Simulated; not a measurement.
# Charge state −1 of Y_Mg in MgO (Fm-3m), part 2 of 2

One charge state (−1) of a substitutional impurity in MgO (Fm-3m), run in a cell of 54 host atoms with 1 Mg taken out and 1 Y put in.

Plane-wave PAW DFT, r2SCAN; relaxation and single points of a defect supercell at fixed charge in a uniform background.

So far: Starting point; Relaxing the atoms, r2SCAN.

### 2. Relaxing the atoms, r2SCAN (continued)

Level of this step: plane-wave PAW DFT, r2SCAN; relaxation of all atoms of a defect supercell at fixed charge in a uniform background; PAW set soft_1.

The steps of the relaxation:

```
step  energy less that of the first step (eV)  largest force component (eV/Å)
   1                                   0.0000                          5.0759
   2                                  -2.2652                          1.2029
   3                                  -2.0218                          1.1827
   4                                  -2.6846                          0.1498
   5                                  -2.6828                          0.2276
   6                                  -2.7041                          0.0517
   7                                  -2.6330                          0.3436
   8                                  -2.7054                          0.0329
   9                                  -2.6956                          0.1379
  10                                  -2.7058                          0.0102
```

Relaxation steps 3, 5, 7, 9 were tried and not accepted.

The atoms that moved most (Å, from the sites as typed, ahead of the random displacement, the mean shift of all atoms taken out):

| atom | dx | dy | dz | length |
| --- | --- | --- | --- | --- |
| O28 | -0.036 | -0.036 | -0.152 | 0.160 |
| O50 | 0.035 | 0.035 | 0.151 | 0.159 |
| O46 | -0.045 | 0.141 | 0.035 | 0.152 |
| O34 | 0.141 | -0.045 | 0.035 | 0.152 |
| O32 | 0.045 | -0.141 | -0.034 | 0.152 |
| O44 | -0.141 | 0.045 | -0.034 | 0.152 |
| Mg21 | 0.038 | -0.038 | 0.000 | 0.053 |
| Mg9 | -0.038 | 0.038 | 0.000 | 0.053 |

The largest force component ends at 0.0102 eV/Å, within the tolerance of 0.02 eV/Å. The energy fell by 2.71 eV, counted from the randomly displaced start.

Neighbours of Y51 at the end:

```csv
atom,distance (Å)
O34,2.245
O44,2.246
O46,2.246
O32,2.246
O50,2.256
O28,2.256
Mg47,2.995
Mg35,2.995
Mg53,2.995
Mg37,2.995
Mg13,2.996
Mg49,2.997
Mg15,3.024
Mg39,3.024
Mg33,3.024
Mg45,3.024
```

### 3. Single point

Defect states can disperse in a cell of this size, so the energy is taken again at a 2×2×2 shifted mesh, on the relaxed structure. This run also reports how far each state near the gap is spread, and the spin density at the nuclei.

The sampling is now a 2×2×2 shifted mesh.

Contents of qm1_M2.point/input.yaml:

```yaml
crystal:
  checkpoint: "../qm1_M2.relax.run"
  host: checkpoint
total_charge: -1
basis:
  ecutwfc: 500
  xc_grid: 2
hamiltonian:
  xc: r2scan
  pseudopotentials: { kind: paw, paw: { folder: soft_1 } }
kpoints:
  mp_grid: { grid: [2, 2, 2], shift: [0.5, 0.5, 0.5] }
magnetization:
  spin_polarized: true
  initial_magnetization: 2
  spin_locking: { lock_magnetization: hard }
scf:
  occupations: { method: fermi_dirac, width: 0.01 }
  max_iter: 100
output:
  forces: true
  eigenvalues: true
  charged_corrections:
    epsilon: 3.24
    static_epsilon: 10.37
    defect_position: [0.666667, 0.666667, 0.333333]
  eigenstates: { localisation: true }
  populations: true
  efg: {}
  band_densities: [{ bands: [v1, v1] }, { bands: [c1, c1] }]
  write_density: true
  write_potential: true
  volumetric_format: npy
checkpoint:
  read: "../qm1_M2.relax.run"
  write: "../qm1_M2.point.run"
  compress: false
  write_wavefunctions: false
  write_every: 100000
```

Started as:

```
$ dft run input.yaml --threads 4 --pin off --max-ram 7536MiB --backend cpu --events-out ev --progress --plain --runs-dir out
```

Numbers of over 12 decimals in the logs are rounded to 6 here.

Log:

```text
[...]
crystal.checkpoint: the structure is that of <dir>, a `relax` run, at its step 10: its result, under r2scan at a charge of -1 e; 54 atoms read, 0 with a starting moment; crystal.structure_sha256 for this input is
Y: output.efg is read without spin–orbit coupling, which moves field gradients at and beside such atoms by some per cent and up to a factor of two; PAW files take it under magnetization.noncollinear and magnetization.spin_orbit
[...]
Crystal: 54 atoms, lattice volume = 502.776 Å³
Basis set: ecut = 500 eV, 12675 PW (Γ), exchange–correlation on 144×144×144 points (8 copies of the dense FFT grid, shifted against one another)
Bands: 272, of which v1, the nominal top of the filled ones, is band 217 counted from 1 (216 counted from 0)
Symmetry: 1 space group operations
[...]
k-points: 4 of 8 (time reversal used)
[...]
Stability of the state it starts from, as read at its close in the collinear treatment: not read, because the mixer in use, unlike msr1, does not test its closes by its own steps (another_mixer); its run was given moments
Starting moments: Σ|m| = 2 μB on 54 of 54 sites; this step starts from the density that it was given
[...]
SCF iter   1: F=—  HF=-69369.730314 eV  |F-HF|=—  |Δ(HF+E_count)|=         —  Δρ=3.83e-3 (↑3.83e-3 ↓1.10e-3)  dr2=2.78e-1  dr2_τ=3.11e-3  dr2_m=1.50e-2  M=2.000 μB ∫|m|=2.032 μB  β_m=1.20  ethr=5.22e-5  ⟨swp⟩=4.8  Hψ=12050  notcnv=0
eigensolver tolerance schedule calibrated: the retry pair's looser diagonalisation under-reported the residual by θ = 0.19 (0.11/decade); [...]
[...]
spin=Collinear: Kerker preconditioning applied to the charge; magnetization (m = ρ↑ − ρ↓) channel mixes plain (no charge-response kernel on spin).
SCF iter   2: F=—  HF=-69369.793595 eV  |F-HF|=—  |Δ(HF+E_count)|=   6.33e-2  Δρ=5.34e-3 (↑5.34e-3 ↓1.81e-3)  dr2=7.58e-1  dr2_τ=2.36e-3  dr2_m=1.73e-2  M=2.000 μB ∫|m|=2.039 μB  β_m=1.20  ethr=5.22e-5  ⟨swp⟩=3.0  Hψ=3827  notcnv=0
[...]
SCF iter  17: F=-69369.722545 eV  HF=-69369.722545 eV  |F-HF|=7.60e-9  |Δ(HF+E_count)|=   4.90e-9  Δρ=2.00e-6 (↑1.91e-6 ↓2.00e-6)  dr2=5.13e-8  dr2_τ=6.57e-10  dr2_m=4.11e-10  M=2.000 μB ∫|m|=2.036 μB  ethr=2.08e-11  ⟨swp⟩=13.9  Hψ=16035  notcnv=0
SCF 1 converged in 17 iterations: F = -69369.722545 eV  dr2 = 5.13e-8
[...]
this state was not tested for a lower state beside it, because the mixer in use, unlike msr1, does not test its closes by its own steps (another_mixer; see scf.mixing.algorithm and scf.lower_state_search)
SCF converged after 17 iterations
Magnetization: 2.0000 μB (218.0000 up, 216.0000 down)
Absolute magnetization: 2.0360 μB (∫|ρ↑−ρ↓|, with the PAW one-centre terms)
[...]
Per-site moments (μB) at R_I (Å): [(0.00304404, 0.815924), (0.010828, 0.853344), (0.00470202, 0.867349), [... 51 left out ...]
Free energy (F): -69369.722545 eV
[...]
Internal energy: -69369.721987 eV  (E = F + TS)
E sigma→0 (E₀):  -69369.722266 eV
Entropy (-TS):   -0.000558 eV (-0.010 meV/atom)
Fermi energy:    14.643098 (↑ 15.085096, ↓ 11.138200) eV
[...]
--- Forces (eV/Å), atoms counted from 1 ---
  atom   1  Mg    -0.00014684     0.00465099    -0.09649193
  atom   2  O     -0.00225537    -0.00314316     0.00029122
  [... 25 atoms left out ...]
  atom  28  O      0.07446858     0.07311494    -0.41241444
  [... 3 atoms left out ...]
  atom  32  O      0.26667677    -0.31146862     0.07055322
  [... 1 atom left out ...]
  atom  34  O      0.31168194    -0.27010701    -0.07362010
  atom  35  Mg    -0.10333833     0.01427479     0.08277739
  [... 8 atoms left out ...]
  atom  44  O     -0.31055409     0.26359430     0.06965027
  [... 1 atom left out ...]
  atom  46  O     -0.26962123     0.31580944    -0.07315616
  atom  47  Mg     0.01084675    -0.10045753     0.08041204
  [... 1 atom left out ...]
  atom  49  Mg     0.15407103     0.15451845    -0.08046971
  atom  50  O     -0.07113613    -0.07170079     0.41871007
  atom  51  Y      0.00122348    -0.00479017    -0.00733453
  [... 3 atoms left out ...]
  max |Σ_I F_I| component: 1.72e-2 eV/Å
--- PAW observables at the nuclei: V_zz in 10²¹ V/m², potentials from the cell's mean, atoms counted from 1 ---
  [... 54 lines on atoms farther from the defect left out ...]
  atom  28  O  V_zz =    +2.226899   η = 0.9170   by run symmetry: allowed
            electrostatic potential = -625.087108 V   contact ρ = 2154.156360 e/Å³   contact ρ_s (e/Å³): all electrons +0.885351, valence +0.914504
  [... 6 lines on atoms farther from the defect left out ...]
  atom  32  O  V_zz =    -2.321854   η = 0.3917   by run symmetry: allowed
[...]
atom  34  O  V_zz =    -2.327924   η = 0.3915   by run symmetry: allowed
[...]
atom  35  Mg V_zz =    +0.269806   η = 0.4589   by run symmetry: allowed
[...]
atom  44  O  V_zz =    -2.329556   η = 0.3887   by run symmetry: allowed
[...]
atom  46  O  V_zz =    -2.324214   η = 0.3941   by run symmetry: allowed
[...]
atom  47  Mg V_zz =    +0.268705   η = 0.4558   by run symmetry: allowed
[...]
atom  49  Mg V_zz =    -0.275795   η = 0.8941   by run symmetry: allowed
[...]
atom  50  O  V_zz =    +2.220668   η = 0.9212   by run symmetry: allowed
[...]
atom  51  Y  V_zz =    -3.728749   η = 0.9225   by run symmetry: allowed
[...]
--- Charged-cell corrections in eV (Makov–Payne, q = -1.000 e, ε = 3.240 of the electrons, 10.370 with the ions) ---
[...]
E_corr1          = +0.807157  (monopole, q²α_M/2εL)
  F Makov-Payne    = n/a  (the rows are of the electrons' constant alone; dft place-levels tells what screens the charge)
[...]
--- Band table (eV; the first three rows and the last of 8) ---
[...]
[... further k-points left out ...]
--- Löwdin populations: 54 sites ---
  site symbol       q [e]    m [muB]
     0     Mg      8.4488     0.0141
     1      O      7.4372     0.0125
  [... 25 atoms left out ...]
    27      O      7.2783     0.0361
  [... 3 atoms left out ...]
    31      O      7.2734     0.0302
  [... 1 atom left out ...]
    33      O      7.2732     0.0303
    34     Mg      8.4440     0.0223
  [... 8 atoms left out ...]
    43      O      7.2732     0.0301
  [... 1 atom left out ...]
    45      O      7.2733     0.0304
    46     Mg      8.4439     0.0223
  [... 1 atom left out ...]
    48     Mg      8.4406     0.0199
    49      O      7.2784     0.0359
    50      Y     10.9073     0.9813
  [... 3 atoms left out ...]
  spilling = 0.008573 (of n_electrons = 434.000000)
--- Band densities, each state counted as filled ---
  window                                       electrons  max residual (eV)  cut levels
  bands: [v1, v1]                    1.000000 + 1.000000             8.2e-5           0
  bands: [c1, c1]                    1.000000 + 1.000000             2.2e-4           0
```

Wall time 3.3 min (4 threads of Arm Neoverse V2, shared host); peak memory 3.9 GiB; 13 min of CPU time.

Under r2SCAN at a 2×2×2 shifted mesh the largest force component on this structure is 0.42 eV/Å, so it isn't at rest in these settings.

States next to the filling edge at the first k-point, on the run's own zero (eigenstates.tsv). The participation number counts the atoms that a state is spread over, of 54; bands count from 0.

```csv
spin,band,energy (eV),occupation,participation,largest share on,share
down,210,7.635,1.00,19.3,O50,0.11
down,211,7.652,1.00,21.9,O28,0.11
down,212,7.691,1.00,30.3,O4,0.04
down,213,7.695,1.00,30.4,O34,0.04
down,214,8.011,1.00,28.2,O28,0.06
down,215,8.025,1.00,27.4,O32,0.06
down,216,14.249,0.00,53.4,O30,0.02
down,217,15.558,0.00,4.0,Y51,0.48
down,218,15.700,0.00,4.2,Y51,0.46
down,219,16.119,0.00,7.3,Y51,0.35
down,220,16.178,0.00,37.3,Y51,0.11
up,212,7.649,1.00,29.9,O26,0.05
up,213,7.659,1.00,30.3,O52,0.05
up,214,7.970,1.00,28.6,O28,0.06
up,215,7.993,1.00,27.7,O2,0.05
up,216,14.010,1.00,36.0,Y51,0.10
up,217,14.477,1.00,6.2,Y51,0.38
up,218,15.124,0.02,4.2,Y51,0.47
up,219,15.297,0.00,3.9,Y51,0.49
up,220,16.047,0.00,52.2,Y51,0.03
up,221,16.521,0.00,41.9,O30,0.05
up,222,16.747,0.00,50.3,Y51,0.03
```

Under r2SCAN at the first k-point of a 2×2×2 shifted mesh, the highest filled state is spin up, spread over 6 of 54 atoms, and the lowest empty one, 0.23 eV below it, is spin down, spread over 53 of 54 atoms.

Löwdin populations of the atoms near the centre, and their excess over far atoms of the same element, which can also hold differences between inequivalent host sites (the log counts sites from 0):

| atom | distance from the centre (Å) | electrons | excess |
| --- | --- | --- | --- |
| Y51 | 0.01 | 10.907 | - |
| O44 | 2.24 | 7.273 | -0.163 |
| O32 | 2.24 | 7.273 | -0.163 |
| O46 | 2.25 | 7.273 | -0.163 |
| O34 | 2.25 | 7.273 | -0.163 |
| O28 | 2.25 | 7.278 | -0.158 |
| O50 | 2.26 | 7.278 | -0.158 |
| Mg47 | 2.99 | 8.444 | -0.009 |

The largest moments in the atoms' spheres: Y51 0.29, O28 0.04, O50 0.04, O46 0.03, O34 0.03, O32 0.03 μB.

Contact couplings A = (2/3) μ0 ge μB gN μN ρs / (2S h), for each element's most abundant magnetic isotope:

| atom | isotope | distance from the centre (Å) | contact spin density (e/Å³) | A (MHz) |
| --- | --- | --- | --- | --- |
| O30 | 17O | 3.65 | 1.10 | -49.5 |
| O54 | 17O | 3.66 | 1.09 | -49.2 |
| O52 | 17O | 3.65 | 0.943 | -42.4 |
| O26 | 17O | 3.64 | 0.940 | -42.2 |
| O28 | 17O | 2.25 | 0.885 | -39.8 |
| O50 | 17O | 2.26 | 0.883 | -39.7 |
| O46 | 17O | 2.25 | 0.831 | -37.3 |
| O34 | 17O | 2.25 | 0.830 | -37.3 |
| O32 | 17O | 2.24 | 0.827 | -37.2 |
| O44 | 17O | 2.24 | 0.827 | -37.1 |

Spin density in the ac plane at fractional y = 0.667, through the centre, with atoms of Mg and Y within 0.45 Å of it.

Ten even steps from '_' (0.00 e/Å³) to '@' (0.19 e/Å³), each cell a mean:
```
__________________________________________________
__________________________________________________
__________________________________________________
__________________________________________________
__________________________________________________
__________________________________________________
__________________________________________________
__________________________________________________
__________________________________________________
________________________........__________________
________________________::::::::..________________
________________________..--++==::..______________
__________________________--####--....____________
____________________________==@@++..::....________
______________________________----..==--..________
________________________..::==--::--**++::..______
________________________..::==++::::......________
__________________________..::::..++##..__________
____________________________......++@@**..________
________________________________..--++**--..______
________________________________....------..______
__________________________________....::::..______
______________________________________......______
__________________________________________________
```
Columns run along a (8.9 Å), rows up along c (8.9 Å). Atoms in or near the plane, at fractional coordinates: Mg at (0.00, 0.00), Mg at (0.01, 0.33), Mg at (0.00, 0.67), Mg at (0.33, 0.00), Mg at (0.33, 0.33), Mg at (0.33, 0.67), Mg at (0.67, 0.00), Y at (0.67, 0.33), Mg at (0.67, 0.67).

Valence density in the ac plane at fractional y = 0.667, through the centre, with atoms of Mg and Y within 0.45 Å of it. It is the smooth field of the valence electrons, not physical close to the nuclei.

Ten steps, logarithmic in the rise over the least value, from '0' (0 e/Å³) to '9' (25 e/Å³), each cell a mean:
```
9830000588400003897100016
5520000035300000354100001
0000000000000000000000000
0000000000000000000000000
0000000000000000000000000
1000001320000002200000012
6200003774000016861000057
9710003898200007995000059
9730000588400003786100016
4420000035200000243000001
0000000000000000000000000
0000000000000000000000000
0000000000000022100000000
1000001210000134421000012
7300004773000145553100047
9720004897100135555200048
9840000688400024555310016
4520000145200002455310001
0000000000000000123210000
0000000000000000001100000
0000000000000000000000000
1000001210000002200000012
6200003774000016751000047
9710003898200006995000059
```
Columns run along a (8.9 Å), rows up along c (8.9 Å). Atoms in or near the plane, at fractional coordinates: Mg at (0.00, 0.00), Mg at (0.01, 0.33), Mg at (0.00, 0.67), Mg at (0.33, 0.00), Mg at (0.33, 0.33), Mg at (0.33, 0.67), Mg at (0.67, 0.00), Y at (0.67, 0.33), Mg at (0.67, 0.67).

Electrostatic potential energy in the ac plane at fractional y = 0.667, through the centre, with atoms of Mg and Y within 0.45 Å of it. With pseudopotentials it is smooth inside the atoms' cores, unlike the true potential.

Ten even steps from '0' (-76 eV) to '9' (12 eV), each cell a mean:
```
0169998510589996102899983
5479999864689999745899998
9889999998899999988999999
9999999999999999999999999
9999999999999999999999999
8999997679999987789999977
3799996226999973148999851
0389996101799983005999850
0169998510589996203899983
5579999865689999756899998
9899999998899999998999999
9999999999999999999999999
9999999999999988899999999
8999997789999875679999977
3799985236999864347999852
0279996002799964334799960
0169998400599985334699984
5579999864799998544689998
9899999998899999877899999
9999999999999999999999999
9999999999999999999999999
8999998789999987789999977
3799996226999973258999852
0389996101799983005999950
```
Columns run along a (8.9 Å; values clipped at the 3rd and 97th percentile), rows up along c (8.9 Å). Atoms in or near the plane, at fractional coordinates: Mg at (0.00, 0.00), Mg at (0.01, 0.33), Mg at (0.00, 0.67), Mg at (0.33, 0.00), Mg at (0.33, 0.33), Mg at (0.33, 0.67), Mg at (0.67, 0.00), Y at (0.67, 0.33), Mg at (0.67, 0.67).

From the caveats of place-levels on the r2SCAN run of this state at a 2×2×2 shifted mesh, each cut to its opening words:

- charge −1 (2 μB): how wide its charge is, is not read beside other atoms or cores, and a band state would take no correction
- charge −1 (2 μB): a band-filling correction moves a carrier to the host's band edge, which changes its energy by -1.612 eV
- charge −1 (2 μB): its alignment with the host at atomic sites is doubtful: the cell is too small to show whether the defect's potential has decayed: take a larger one
- charge −1 (2 μB): the host's ions (past the first shell or, of a walk that freed a part, those that it held) aren't shown at rest: they stand up to 0.053 Å off their sites, 0.92 [...]
- charge −1 (2 μB): its moments are held at its close (magnetization.spin_locking), by a field of 0.418 eV a Bohr magneton, and its energy and levels are of the state that this [...]
- charge −1 (2 μB): flagged: stability check not made

### 4. What came out

```json
{
 "charge": "−1",
 "total moment": "2.00 μB, locked in the input",
 "energy gained in the first finished relaxation of this state as set up": "2.71 eV, from the randomly displaced start",
 "largest displacement from the ideal sites": "0.16 Å",
 "neighbours of Y51": "O 2.25, O 2.25, O 2.25, O 2.25, O 2.26, O 2.26 Å",
 "move of Y51 off its site": "0.00 Å",
 "highest filled state at the first k-point": "spin up, spread over 6 of 54 atoms",
 "lowest empty state at the first k-point": "0.23 eV below it, spin down, spread over 53 of 54 atoms"
}
```

**Reading.** At charge −1 the cell relaxes by 2.71 eV from its start (a figure that depends in part on that start) in its first finished relaxation; after the last one (r2SCAN) atoms stand up to 0.16 Å from the ideal sites; at the first k-point the highest filled state is spread over 6 of 54 atoms and the lowest empty one lies 0.23 eV below it. place-levels (r2SCAN) holds charge −1 at 2 μB (lowest) and 0 μB (0.24 eV over the lowest), and puts (0/−1) at 5.96 eV (with band filling) above the valence top, with a gap of 5.68 eV. The energy fell by 2.706 eV from the randomly displaced start; against the sites as typed, O28 ends farthest off, by 0.16 Å, once the mean shift is taken out. Against a neutral run at the same places, place-levels reads the difference in charge as wide (2.00 Å where it is widest against the cell, wide from 1.26 Å); the carrier so read can be that of either run. Under r2SCAN at a 2×2×2 shifted mesh, the place-levels run that reads this state adds a band-filling term of -1.61 eV, which it does where it finds carriers beyond a band edge of the host. Under r2SCAN the spin or a carrier reads as spread out; as far as it is, those hyperfine couplings shrink as the cell grows and aren't those of a centre alone. Limits: the images are only 8.9 Å apart; r2SCAN makes the gap too small and tends to spread out bound carriers; force components of up to 0.42 eV/Å remain in a run at the final settings.

[Logs are printed without paths, hosts, clocks, repeated set-up lines and the standing remarks that a program may print on its own settings, such as how far it seeks lower states.]

[Hosts, paths, dates, database ids (printed as entryN), source tags and the programs' standing remarks are cut or masked in the printed files.]

[A defect's name tells the site on which it was built; relaxed atoms can leave that site.]

[For some hosts the program warned that the k-mesh of the response run may be too coarse for force constants and the static dielectric constant; such warnings are not shown here.]
